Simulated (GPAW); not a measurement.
```xyz
3
Lattice="3.543 0.000 0.000 -1.772 3.069 0.000 0.000 0.000 17.288" Properties=species:S:1:pos:R:3 subject="Monolayer T-PtS2: surface electronic structure" method="DFT, PBEsol, PAW datasets of GPAW, plane waves, scalar-relativistic (and 1 further level or step)" program="GPAW 26.7.0" settings_of_one_run="cutoff 420 eV, 12×12×1 k-mesh, Fermi-Dirac occupations, smearing width 0.02 eV, gpaw pw, DOS method Gaussian, spectral half width 0.2 eV, supercell matrix ([1, 0, 0], [0, 1, 0], [0, 0, 1]), primitive lattice ([3.5432, 0.0, 0.0], [-1.7716, 3.068501, 0.0], [0.0, 0.0, 17.287615]) Å, weights of the smooth orbitals' Fourier coefficients, renormalised" cost="3 runs, 60 s in all on 4 MPI ranks of AMD EPYC 9R45, shared host (the runs of this entry)" notes="Spin–orbit coupling is left out, which matters for the heavy atoms here. The affinity uses the Kohn–Sham gap, which is too small, so the true affinity is lower and the true ionisation potential usually higher." ionisation_potential="6.35 eV" electron_affinity_kohn_sham="4.60 eV"
S     0.000    2.046    9.857
Pt    0.000    0.000    8.644
S     1.772    1.023    7.431
```

[Logs are printed without paths, hosts, clocks, repeated set-up lines and the standing remarks that a program may print on its own settings, such as how far it seeks lower states.]

[Hosts, paths, dates, database ids (printed as entryN), source tags and the programs' standing remarks are cut or masked in the printed files.]

[Maps of the electrostatic potential energy from the unnamed code leave out the sawtooth potential of an applied field or a dipole correction, so their vacuum need not be flat; work functions include it.]
